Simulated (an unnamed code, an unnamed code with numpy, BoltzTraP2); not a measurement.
# GaN: Seebeck coefficient, 300 K against p-type doping, fitted and tested on a withheld row

The database entry behind the starting cell differs from later determinations by our own check (about 0.3 % short, ideal inner coordinate), so it need not match the best structure at ambient conditions.

System: GaN, 2 Ga and 2 N in the cell, space group P6_3mc. Cell as run: a = 3.180, b = 3.180, c = 5.166 Å, angles 90.0, 90.0, 120.0°, 4 atoms. From the study “Carriers in GaN”.

Method: DFT PBEsol, scalar-relativistic, plane waves, PAW (unnamed code). Settings shared by all rows: cutoff 420 eV, Gaussian occupations. Semilocal functionals usually give gaps that are too small, and light masses that are too light along with them. Spin–orbit coupling is left out, which can shift and split bands of the heavier elements. The cell is held at the given size, where this functional leaves a pressure of 1.0 GPa; gaps, masses and elastic constants belong to that cell.

Boltzmann transport in rigid bands with a constant relaxation time, without phonon drag. Mean of the diagonal.

Computed values, one withheld:

| p-type doping (cm⁻³) | Seebeck coefficient, 300 K (μV/K) |
| --- | --- |
| 1.000e17 | 821.9 |
| 1.000e18 | 623.5 |
| 3.000e18 | 529.1 |
| 1.000e19 | 425.9 |
| 3.000e19 | 333.1 |
| 1.000e20 | ? |
| 3.000e20 | 154.6 |
| 1.000e21 | 82.5 |

**Question.** Choose a law, fit it, and give the withheld Seebeck coefficient, 300 K (p-type doping = 1.000e20 cm⁻³).

**Law.** For a non-degenerate semiconductor the Seebeck coefficient moves by (k/e) ln 10 = 198 μV/K for each decade of carriers, a straight line in log10 n. Only rows with |S| over 200 μV/K (a picked bound, near the onset of degeneracy) and past any maximum of |S| are used. In symbols, S = c0 + c1 log10 n, with Seebeck coefficient, 300 K in μV/K.

**Fit.** Least squares on 5 rows: the means are 18.3908 for log10 n and 546.7 for the value; the sums about the means are Sxx = 3.64543 and Sxy = -719.882. So c1 = Sxy/Sxx = -197.475 and c0 = 546.7 − c1 × 18.3908 = 4178.42.

| p-type doping (cm⁻³) | log10 n | computed | fit | computed − fit |
| --- | --- | --- | --- | --- |
| 1.000e17 | 17 | 821.9 | 821.35 | 0.55 |
| 1.000e18 | 18 | 623.5 | 623.87 | -0.37 |
| 3.000e18 | 18.477 | 529.1 | 529.67 | -0.57 |
| 1.000e19 | 19 | 425.9 | 426.39 | -0.50 |
| 3.000e19 | 19.477 | 333.1 | 332.20 | 0.90 |

The slope is -197 μV/K a decade, 100 % of the non-degenerate 198.

**Prediction.** At p-type doping = 1.000e20 cm⁻³, log10 n = 20, so the law predicts 228.92 μV/K. The computed value is 235.3 μV/K, 6.38 above the prediction (2.8 % of it). The row lies beyond the fitted rows, so this is an extrapolation. The miss is 11 times the rms residual of the fit, 0.61.

Measured cost of this study's runs, whether or not they are used above (unnamed code, PBEsol, GaN, 4 atoms, cutoff 420 eV), all on 4 threads of Arm Neoverse V1, shared host:

| run | k-mesh | dense mesh | wall time |
| --- | --- | --- | --- |
| SCF | 6×6×4 | – | 0.76 s |
| relaxation of atoms | 12×12×6 | – | 8.9 s |
| SCF, dense-mesh levels and bands, from a saved state | 12×12×6 | 24×24×12 | 13 s |
| SCF and states at listed k-points, from a saved state | 12×12×6 | – | 5.3 s |

[Hosts, paths, dates, database ids (printed as entryN), source tags and the programs' standing remarks are cut or masked in the printed files.]
